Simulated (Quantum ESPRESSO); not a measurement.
## ZrFe2: magnetism against volume

Aim: follow moments and order energies of ZrFe2 with volume.

Program: Quantum ESPRESSO 7.5. Level of theory: PBE; plane waves with GBRV 1.5 PBE potentials, no spin-orbit coupling. Results are calculated unless marked as measured.

## 1. The starting structure

Symmetry: Fd-3m, No. 227, cubic system. Conventional cell: a = 7.087 Å, b = 7.087 Å, c = 7.087 Å, α = 90.00°, β = 90.00°, γ = 90.00°. Zr has 12 Fe at 2.94 Å and 4 Zr at 3.07 Å nearest. Nearest to Fe lie 6 Fe at 2.51 Å and 6 Zr at 2.94 Å. Farther neighbours are not listed.

The cell comes from the Crystallography Open Database.

## 2. Volume 0.92, ferro ++++

All lengths scale alike; the factor is that of the volume. Atoms keep their fractional places. Seeded atoms are those given a starting moment.

pw.in

```
&CONTROL
  calculation = 'scf'
  prefix = 'pwscf'
  outdir = './tmp'
  pseudo_dir = './pseudo'
  disk_io = 'nowf'
  tprnfor = .true.
  tstress = .true.
/
&SYSTEM
  ibrav = 0
  celldm(1) = 8
  nat = 6
  ntyp = 2
  ecutwfc = 40
  ecutrho = 280
  nbnd = 62
  occupations = 'smearing'
  smearing = 'fd'
  degauss = 0.00367493
  nspin = 2
  starting_magnetization(1) = 0
  starting_magnetization(2) = 0.175
/
&ELECTRONS
  conv_thr = 1.2d-08
  electron_maxstep = 150
  mixing_beta = 0.3
/
ATOMIC_SPECIES
Zr     91.2240 zr_pbe_v1.uspp.F.UPF
Fe     55.8450 fe_pbe_v1.5.uspp.F.UPF
CELL_PARAMETERS alat
   0.0000000000000    0.8140865750410    0.8140865750410
   0.8140865750410    0.0000000000000    0.8140865750410
   0.8140865750410    0.8140865750410    0.0000000000000
ATOMIC_POSITIONS crystal
Zr      0.0000000000    0.0000000000    0.0000000000
Zr      0.2500000000    0.2500000000    0.2500000000
Fe      0.6250000000    0.6250000000    0.6250000000
Fe      0.1250000000    0.6250000000    0.6250000000
Fe      0.6250000000    0.6250000000    0.1250000000
Fe      0.6250000000    0.1250000000    0.6250000000
K_POINTS automatic
8 8 8 0 0 0
```

On the command line:

```
OMP_NUM_THREADS=1 mpirun -n 2 pw.x -nk 2 -in pw.in > pw.out
```

The program printed:

```text
Program PWSCF v.7.5 starts

     Message from routine setup:
     using ibrav=0 with symmetry is DISCOURAGED, use correct ibrav instead

     K-points division:     npool     =       2
     Subspace diagonalization in iterative solution of the eigenvalue problem:

     bravais-lattice index     =            0
     lattice parameter (alat)  =       8.0000  a.u.
     unit-cell volume          =     552.4739 (a.u.)^3
     number of atoms/cell      =            6
     number of atomic types    =            2
     number of electrons       =        88.00
     number of Kohn-Sham states=           62
     kinetic-energy cutoff     =      40.0000  Ry
     charge density cutoff     =     280.0000  Ry
     scf convergence threshold =      1.2E-08
     mixing beta               =       0.3000
     number of iterations used =            8  plain     mixing
     Exchange-correlation=  SLA  PW   PBX  PBC
                           (   1   4   3   4   0   0   0)

     celldm(1)=   8.000000  celldm(2)=   0.000000  celldm(3)=   0.000000
     celldm(4)=   0.000000  celldm(5)=   0.000000  celldm(6)=   0.000000

     crystal axes: (cart. coord. in units of alat)
               a(1) = (   0.000000   0.814087   0.814087 )
               a(2) = (   0.814087   0.000000   0.814087 )
               a(3) = (   0.814087   0.814087   0.000000 )

     reciprocal axes: (cart. coord. in units 2 pi/alat)
               b(1) = ( -0.614185  0.614185  0.614185 )
               b(2) = (  0.614185 -0.614185  0.614185 )
               b(3) = (  0.614185  0.614185 -0.614185 )

     PseudoPot. # 1 for Zr read from file:
     zr_pbe_v1.uspp.F.UPF
     Pseudo is Ultrasoft + core correction, Zval = 12.0

     PseudoPot. # 2 for Fe read from file:
     fe_pbe_v1.5.uspp.F.UPF
     Pseudo is Ultrasoft + core correction, Zval = 16.0

     atomic species   valence    mass     pseudopotential
     Zr               12.00    91.22400     Zr( 1.00)
     Fe               16.00    55.84500     Fe( 1.00)

     Starting magnetic structure
     atomic species   magnetization
     Zr              0.000
     Fe              0.175

     48 Sym. Ops., with inversion, found (24 have fractional translation)

   Cartesian axes

     site n.     atom                  positions (alat units)
         1        Zr     tau(   1) = (   0.0000000   0.0000000   0.0000000  )
         2        Zr     tau(   2) = (   0.4070433   0.4070433   0.4070433  )
         3        Fe     tau(   3) = (   1.0176082   1.0176082   1.0176082  )
         4        Fe     tau(   4) = (   1.0176082   0.6105649   0.6105649  )
         5        Fe     tau(   5) = (   0.6105649   0.6105649   1.0176082  )
         6        Fe     tau(   6) = (   0.6105649   1.0176082   0.6105649  )

     number of k points=    29  Fermi-Dirac smearing, width (Ry)=  0.0037
                       cart. coord. in units 2pi/alat
        k(    1) = (   0.0000000   0.0000000   0.0000000), wk =   0.0019531
        k(    2) = (   0.0767732   0.0767732  -0.0767732), wk =   0.0156250
        k(    3) = (   0.1535463   0.1535463  -0.1535463), wk =   0.0156250
        k(    4) = (   0.2303195   0.2303195  -0.2303195), wk =   0.0156250
        k(    5) = (  -0.3070926  -0.3070926   0.3070926), wk =   0.0078125
        [... 24 further k-points ...]

     Dense  grid:    43799 G-vectors     FFT dimensions: (  60,  60,  60)

     Smooth grid:    18883 G-vectors     FFT dimensions: (  40,  40,  40)

     Check: negative core charge=   -0.000043
     Generating pointlists ...
     new r_m :   0.2784 (alat units)  2.2275 (a.u.) for type    1
     new r_m :   0.2375 (alat units)  1.8996 (a.u.) for type    2

     Initial potential from superposition of free atoms

     starting charge      83.9957, renormalised to      88.0000

     negative rho (up, down):  6.174E-02 6.183E-02
     Starting wfcs are   78 randomized atomic wfcs

     Self-consistent Calculation

     iteration #  1     ecut=    40.00 Ry     beta= 0.30
     Davidson diagonalization with overlap
     ethr =  1.00E-02,  avg # of iterations =  2.2

     negative rho (up, down):  6.080E-02 6.082E-02

     total energy              =   -1199.03508780 Ry
     estimated scf accuracy    <       4.42620865 Ry

     total magnetization       =     6.93 Bohr mag/cell
     absolute magnetization    =     8.09 Bohr mag/cell

     iteration #  2     ecut=    40.00 Ry     beta= 0.30
     Davidson diagonalization with overlap
     ethr =  5.03E-03,  avg # of iterations =  2.0

     negative rho (up, down):  6.091E-02 6.091E-02

     total energy              =   -1199.14697342 Ry
     estimated scf accuracy    <       5.36443553 Ry

     total magnetization       =     5.54 Bohr mag/cell
     absolute magnetization    =     7.01 Bohr mag/cell

     [... further iterations left out ...]

     iteration # 13     ecut=    40.00 Ry     beta= 0.30
     Davidson diagonalization with overlap
     ethr =  1.90E-10,  avg # of iterations =  2.0

     negative rho (up, down):  6.171E-02 6.052E-02

     total energy              =   -1199.81111434 Ry
     estimated scf accuracy    <       0.00000002 Ry

     total magnetization       =     5.92 Bohr mag/cell
     absolute magnetization    =     8.57 Bohr mag/cell

     iteration # 14     ecut=    40.00 Ry     beta= 0.30
     Davidson diagonalization with overlap
     ethr =  1.88E-11,  avg # of iterations =  2.1

     negative rho (up, down):  6.171E-02 6.052E-02

     Magnetic moment per site  (integrated on atomic sphere of radius R)
     atom   1 (R=0.278)  charge=  9.7245  magn= -0.3574
     atom   2 (R=0.278)  charge=  9.7245  magn= -0.3574
     atom   3 (R=0.237)  charge= 14.4076  magn=  1.7951
     atom   4 (R=0.237)  charge= 14.4076  magn=  1.7951
     atom   5 (R=0.237)  charge= 14.4076  magn=  1.7951
     atom   6 (R=0.237)  charge= 14.4076  magn=  1.7951

     End of self-consistent calculation

     [... lines left out ...]
     the Fermi energy is    18.4658 ev

!    total energy              =   -1199.81111437 Ry
     estimated scf accuracy    <          7.1E-09 Ry
     smearing contrib. (-TS)   =      -0.00262591 Ry
     internal energy E=F+TS    =   -1199.80848845 Ry

     The total energy is F=E-TS. E is the sum of the following terms:
     one-electron contribution =    -570.77385786 Ry
     hartree contribution      =     337.17005270 Ry
     xc contribution           =    -152.60404931 Ry
     ewald contribution        =    -813.60063398 Ry

     total magnetization       =     5.92 Bohr mag/cell
     absolute magnetization    =     8.57 Bohr mag/cell

     convergence has been achieved in  14 iterations

     negative rho (up, down):  6.171E-02 6.052E-02

     Forces acting on atoms (cartesian axes, Ry/au):

     atom    1 type  1   force =    -0.00000000   -0.00000000    0.00000000
     atom    2 type  1   force =     0.00000000   -0.00000000   -0.00000000
     atom    3 type  2   force =    -0.00000000    0.00000000   -0.00000000
     atom    4 type  2   force =     0.00000000   -0.00000000    0.00000000
     atom    5 type  2   force =     0.00000000    0.00000000   -0.00000000
     atom    6 type  2   force =     0.00000000   -0.00000000   -0.00000000

     Total force =     0.000000     Total SCF correction =     0.000000

     Computing stress (Cartesian axis) and pressure

     negative rho (up, down):  6.171E-02 6.052E-02
          total   stress  (Ry/bohr**3)                   (kbar)     P=      107.54
   0.00073104   0.00000000   0.00000000          107.54        0.00        0.00
   0.00000000   0.00073104   0.00000000            0.00      107.54        0.00
   0.00000000   0.00000000   0.00073104            0.00        0.00      107.54

=------------------------------------------------------------------------------=
   JOB DONE.
=------------------------------------------------------------------------------=
```

Elapsed: 52 s, on 2 MPI ranks of AMD EPYC 9R45, shared host; peak memory 0.35 GiB; 1.7 min of CPU time.

Spin moment in the atom's sphere by atom:

| atom | spin moment in the atom's sphere (μB) |
| --- | --- |
| Zr1 | -0.36 |
| Zr2 | -0.36 |
| Fe3 | 1.80 |
| Fe4 | 1.80 |
| Fe5 | 1.80 |
| Fe6 | 1.80 |

This step gave:

```
smearing term TS       : 0.03573 eV
pressure               : 10.75 GPa
magnetization          : 5.922 μB
absolute magnetization : 8.567 μB
final state            : ferrimagnetic
```

## 3. Volume 0.92, antiferro ++--

Changes to pw.in since step 2:

```diff
@@ -13,6 +13,6 @@
   nat = 6
-  ntyp = 2
+  ntyp = 3
   ecutwfc = 40
   ecutrho = 280
-  nbnd = 62
+  nbnd = 56
   occupations = 'smearing'
@@ -23,2 +23,3 @@
   starting_magnetization(2) = 0.175
+  starting_magnetization(3) = -0.175
 /
@@ -31,3 +32,4 @@
 Zr     91.2240 zr_pbe_v1.uspp.F.UPF
-Fe     55.8450 fe_pbe_v1.5.uspp.F.UPF
+Fe1    55.8450 fe_pbe_v1.5.uspp.F.UPF
+Fe2    55.8450 fe_pbe_v1.5.uspp.F.UPF
 CELL_PARAMETERS alat
@@ -39,6 +41,6 @@
 Zr      0.2500000000    0.2500000000    0.2500000000
-Fe      0.6250000000    0.6250000000    0.6250000000
-Fe      0.1250000000    0.6250000000    0.6250000000
-Fe      0.6250000000    0.6250000000    0.1250000000
-Fe      0.6250000000    0.1250000000    0.6250000000
+Fe1     0.6250000000    0.6250000000    0.6250000000
+Fe1     0.1250000000    0.6250000000    0.6250000000
+Fe2     0.6250000000    0.6250000000    0.1250000000
+Fe2     0.6250000000    0.1250000000    0.6250000000
 K_POINTS automatic
```

The program printed:

```text
     [... lines left out ...]
Program PWSCF v.7.5 starts
     [... lines left out ...]
     number of atoms/cell      =            6
     [... lines left out ...]
     number of electrons       =        88.00
     number of Kohn-Sham states=           56
     kinetic-energy cutoff     =      40.0000  Ry
     charge density cutoff     =     280.0000  Ry
     scf convergence threshold =      1.2E-08
     [... lines left out ...]
      8 Sym. Ops., with inversion, found ( 4 have fractional translation)
     [... lines left out ...]
     number of k points=    95  Fermi-Dirac smearing, width (Ry)=  0.0037
     [... lines left out ...]
     iteration # 27     ecut=    40.00 Ry     beta= 0.30
     [... lines left out ...]
     Magnetic moment per site  (integrated on atomic sphere of radius R)
     atom   1 (R=0.278)  charge=  9.7192  magn= -0.0000
     atom   2 (R=0.278)  charge=  9.7192  magn= -0.0000
     atom   3 (R=0.237)  charge= 14.4186  magn=  0.8997
     atom   4 (R=0.237)  charge= 14.4186  magn=  0.8997
     atom   5 (R=0.237)  charge= 14.4186  magn= -0.8995
     atom   6 (R=0.237)  charge= 14.4186  magn= -0.8995
     [... lines left out ...]
     the Fermi energy is    18.3143 ev
!    total energy              =   -1199.77546703 Ry
     estimated scf accuracy    <          2.3E-09 Ry
     smearing contrib. (-TS)   =      -0.00562583 Ry
     [... lines left out ...]
     total magnetization       =     0.00 Bohr mag/cell
     absolute magnetization    =     3.89 Bohr mag/cell
     convergence has been achieved in  27 iterations
     [... lines left out ...]
     Total force =     0.000003     Total SCF correction =     0.000003
     [... lines left out ...]
          total   stress  (Ry/bohr**3)                   (kbar)     P=       39.61
     [... lines left out ...]
```

Wall time 4.8 min (2 MPI ranks); peak memory 0.68 GiB; 9.5 min of CPU time.

Spin moment in the atom's sphere by atom:

| atom | spin moment in the atom's sphere (μB) |
| --- | --- |
| Zr1 | 0.000 |
| Zr2 | 0.000 |
| Fe3 | 0.900 |
| Fe4 | 0.900 |
| Fe5 | -0.899 |
| Fe6 | -0.899 |

This step gave:

```yaml
smearing_term_ts: 0.07654 eV
pressure: 3.961 GPa
magnetization: 0 μB
absolute_magnetization: 3.886 μB
final_state: antiferromagnetic
```

## 4. Volume 0.92, no spin polarisation

pw.in

```
&CONTROL
  calculation = 'scf'
  prefix = 'pwscf'
  outdir = './tmp'
  pseudo_dir = './pseudo'
  disk_io = 'nowf'
  tprnfor = .true.
  tstress = .true.
/
&SYSTEM
  ibrav = 0
  celldm(1) = 8
  nat = 6
  ntyp = 2
  ecutwfc = 40
  ecutrho = 280
  nbnd = 56
  occupations = 'smearing'
  smearing = 'fd'
  degauss = 0.00367493
/
&ELECTRONS
  conv_thr = 1.2d-08
  electron_maxstep = 150
  mixing_beta = 0.3
/
ATOMIC_SPECIES
Zr     91.2240 zr_pbe_v1.uspp.F.UPF
Fe     55.8450 fe_pbe_v1.5.uspp.F.UPF
CELL_PARAMETERS alat
   0.0000000000000    0.8140865750410    0.8140865750410
   0.8140865750410    0.0000000000000    0.8140865750410
   0.8140865750410    0.8140865750410    0.0000000000000
ATOMIC_POSITIONS crystal
Zr      0.0000000000    0.0000000000    0.0000000000
Zr      0.2500000000    0.2500000000    0.2500000000
Fe      0.6250000000    0.6250000000    0.6250000000
Fe      0.1250000000    0.6250000000    0.6250000000
Fe      0.6250000000    0.6250000000    0.1250000000
Fe      0.6250000000    0.1250000000    0.6250000000
K_POINTS automatic
8 8 8 0 0 0
```

The program printed:

```text
     [... lines left out ...]
Program PWSCF v.7.5 starts
     [... lines left out ...]
     number of atoms/cell      =            6
     [... lines left out ...]
     number of electrons       =        88.00
     number of Kohn-Sham states=           56
     kinetic-energy cutoff     =      40.0000  Ry
     charge density cutoff     =     280.0000  Ry
     scf convergence threshold =      1.2E-08
     [... lines left out ...]
     48 Sym. Ops., with inversion, found (24 have fractional translation)
     [... lines left out ...]
     number of k points=    29  Fermi-Dirac smearing, width (Ry)=  0.0037
     [... lines left out ...]
     iteration # 12     ecut=    40.00 Ry     beta= 0.30
     [... lines left out ...]
     the Fermi energy is    18.2965 ev
!    total energy              =   -1199.76856776 Ry
     estimated scf accuracy    <          4.6E-09 Ry
     smearing contrib. (-TS)   =      -0.00643486 Ry
     [... lines left out ...]
     convergence has been achieved in  12 iterations
     [... lines left out ...]
     Total force =     0.000000     Total SCF correction =     0.000000
     [... lines left out ...]
          total   stress  (Ry/bohr**3)                   (kbar)     P=       16.56
     [... lines left out ...]
```

Wall time 25 s (2 MPI ranks); peak memory 0.34 GiB; 50 s of CPU time.

Numbers from this step:

```yaml
smearing_term_ts: 0.08755 eV
pressure: 1.656 GPa
final_state: non-magnetic (no spin polarisation)
```

## 5. Volume 1.08, ferro ++++

Changes to pw.in since step 4:

```diff
@@ -16,3 +16,3 @@
   ecutrho = 280
-  nbnd = 56
+  nbnd = 62
   occupations = 'smearing'
@@ -20,2 +20,5 @@
   degauss = 0.00367493
+  nspin = 2
+  starting_magnetization(1) = 0
+  starting_magnetization(2) = 0.175
 /
@@ -30,5 +33,5 @@
 CELL_PARAMETERS alat
-   0.0000000000000    0.8140865750410    0.8140865750410
-   0.8140865750410    0.0000000000000    0.8140865750410
-   0.8140865750410    0.8140865750410    0.0000000000000
+   0.0000000000000    0.8587812800050    0.8587812800050
+   0.8587812800050    0.0000000000000    0.8587812800050
+   0.8587812800050    0.8587812800050    0.0000000000000
 ATOMIC_POSITIONS crystal
```

The program printed:

```text
     [... lines left out ...]
Program PWSCF v.7.5 starts
     [... lines left out ...]
     number of atoms/cell      =            6
     [... lines left out ...]
     number of electrons       =        88.00
     number of Kohn-Sham states=           62
     kinetic-energy cutoff     =      40.0000  Ry
     charge density cutoff     =     280.0000  Ry
     scf convergence threshold =      1.2E-08
     [... lines left out ...]
     48 Sym. Ops., with inversion, found (24 have fractional translation)
     [... lines left out ...]
     number of k points=    29  Fermi-Dirac smearing, width (Ry)=  0.0037
     [... lines left out ...]
     iteration # 14     ecut=    40.00 Ry     beta= 0.30
     [... lines left out ...]
     Magnetic moment per site  (integrated on atomic sphere of radius R)
     atom   1 (R=0.294)  charge=  9.8438  magn= -0.5794
     atom   2 (R=0.294)  charge=  9.8438  magn= -0.5794
     atom   3 (R=0.250)  charge= 14.5295  magn=  2.2485
     atom   4 (R=0.250)  charge= 14.5295  magn=  2.2485
     atom   5 (R=0.250)  charge= 14.5295  magn=  2.2485
     atom   6 (R=0.250)  charge= 14.5295  magn=  2.2485
     [... lines left out ...]
     the Fermi energy is    15.3595 ev
!    total energy              =   -1199.79753782 Ry
     estimated scf accuracy    <          5.8E-09 Ry
     smearing contrib. (-TS)   =      -0.00253474 Ry
     [... lines left out ...]
     total magnetization       =     6.91 Bohr mag/cell
     absolute magnetization    =    11.15 Bohr mag/cell
     convergence has been achieved in  14 iterations
     [... lines left out ...]
     Total force =     0.000000     Total SCF correction =     0.000000
     [... lines left out ...]
          total   stress  (Ry/bohr**3)                   (kbar)     P=     -116.07
     [... lines left out ...]
```

Run time: 62 s. Hardware: 2 MPI ranks; peak memory 0.52 GiB.

Numbers from this step:

```
smearing term TS       : 0.03449 eV
pressure               : -11.61 GPa
magnetization          : 6.914 μB
absolute magnetization : 11.15 μB
final state            : ferrimagnetic
largest moment         : 2.249 μB
```

[end of part 1 of 2]

[Logs and program files are shortened in this print: banners, set-up blocks, solver, clock and traceback lines can be left out without a mark of their own.]

[Logs are printed without paths, hosts, clocks, repeated set-up lines and the standing remarks that a program may print on its own settings, such as how far it seeks lower states.]

[Hosts, paths, dates, database ids (printed as entryN), source tags and the programs' standing remarks are cut or masked in the printed files.]

[Where a cell is said to come from a database of computed structures, the database is the Materials Project.]
